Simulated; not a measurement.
Consider ZnPS3 (C2/m).

```xyz
10
Lattice="2.9241 -5.0686 0.0002 2.9241 5.0686 0.0002 -1.9314 0.0000 6.3014" Properties=species:S:1:pos:R:3 pbc="T T T"
Zn    2.9241   -1.6978    0.0002
Zn    2.9241    1.6978    0.0002
P     3.9129    0.0000    5.2087
P     0.0040    0.0000    1.0931
S     2.9300    1.7044    4.7185
S     0.9868    1.7044    1.5833
S     3.8823    0.0000    1.5794
S     0.0346    0.0000    4.7224
S     0.9868   -1.7044    1.5833
S     2.9300   -1.7044    4.7185
```

The structure was relaxed with LDA. The runs that relaxed it are not among those shown. PAW set soft_2, made with PBE.

Gaps computed with an electronic-structure code without a self-energy: LDA 1.98 eV, HSE06 3.37 eV and PBE0 4.05 eV.

**Question.** What gap should G0W0 on LDA give (4×4×2 mesh, 779 empty bands, screening to 150 eV, default PAW files)?

About 3.41 eV: on its mesh the run moves the gap from 2.15 eV by +1.26 eV. Among the scalar-relativistic levels given, HSE06 is nearest (−0.04 eV). Bands and cutoff are finite, so the gap is not at the basis limit. The miss can reach some tenths of an eV and take either sign; the mesh is an error of its own. The 4×4×2 mesh is coarse for this cell (its supercell is 13 Å along the shortest edge). The RPA ε∞ on it, from the LDA start, is 5.08, 8.22 and 8.24; such meshes misread the long-range screening, most where the gap is narrow.

Wall times in the study that this comes from, which may hold more runs than are used here (ZnPS3, 10 atoms, cutoff 420 eV), all on 1 × NVIDIA H100 80GB HBM3 with 8 threads of AMD EPYC 7R13 (Zen 3), shared host:

| run | level | k-mesh | empty bands | screening cutoff | frequencies | wall time |
| --- | --- | --- | --- | --- | --- | --- |
| SCF and bands | LDA | 6×6×4 | – | – | – | 2.4 s |
| G0W0 | LDA | 4×4×2 | 779 | 150 eV | contour deformation | 19 s |
| SCF and bands | HSE06 | 4×4×2 | – | – | – | 9.5 s |
| SCF and bands | PBE0 | 4×4×2 | – | – | – | 8.9 s |

[Paths, hosts, dates, memory and timing lines, banners, echoed tables and standing remarks are left out of the program output.]

[Logs are printed without paths, hosts, clocks, repeated set-up lines and the standing remarks that a program may print on its own settings, such as how far it seeks lower states.]

[Runs of the session that timed out or met a known fault of the program may be left out.]

[Cells called generated may have been cut or substituted from an entry of the Crystallography Open Database or the Materials Project.]

[Hosts, paths, dates, database ids (printed as entryN), source tags and the programs' standing remarks are cut or masked in the printed files.]
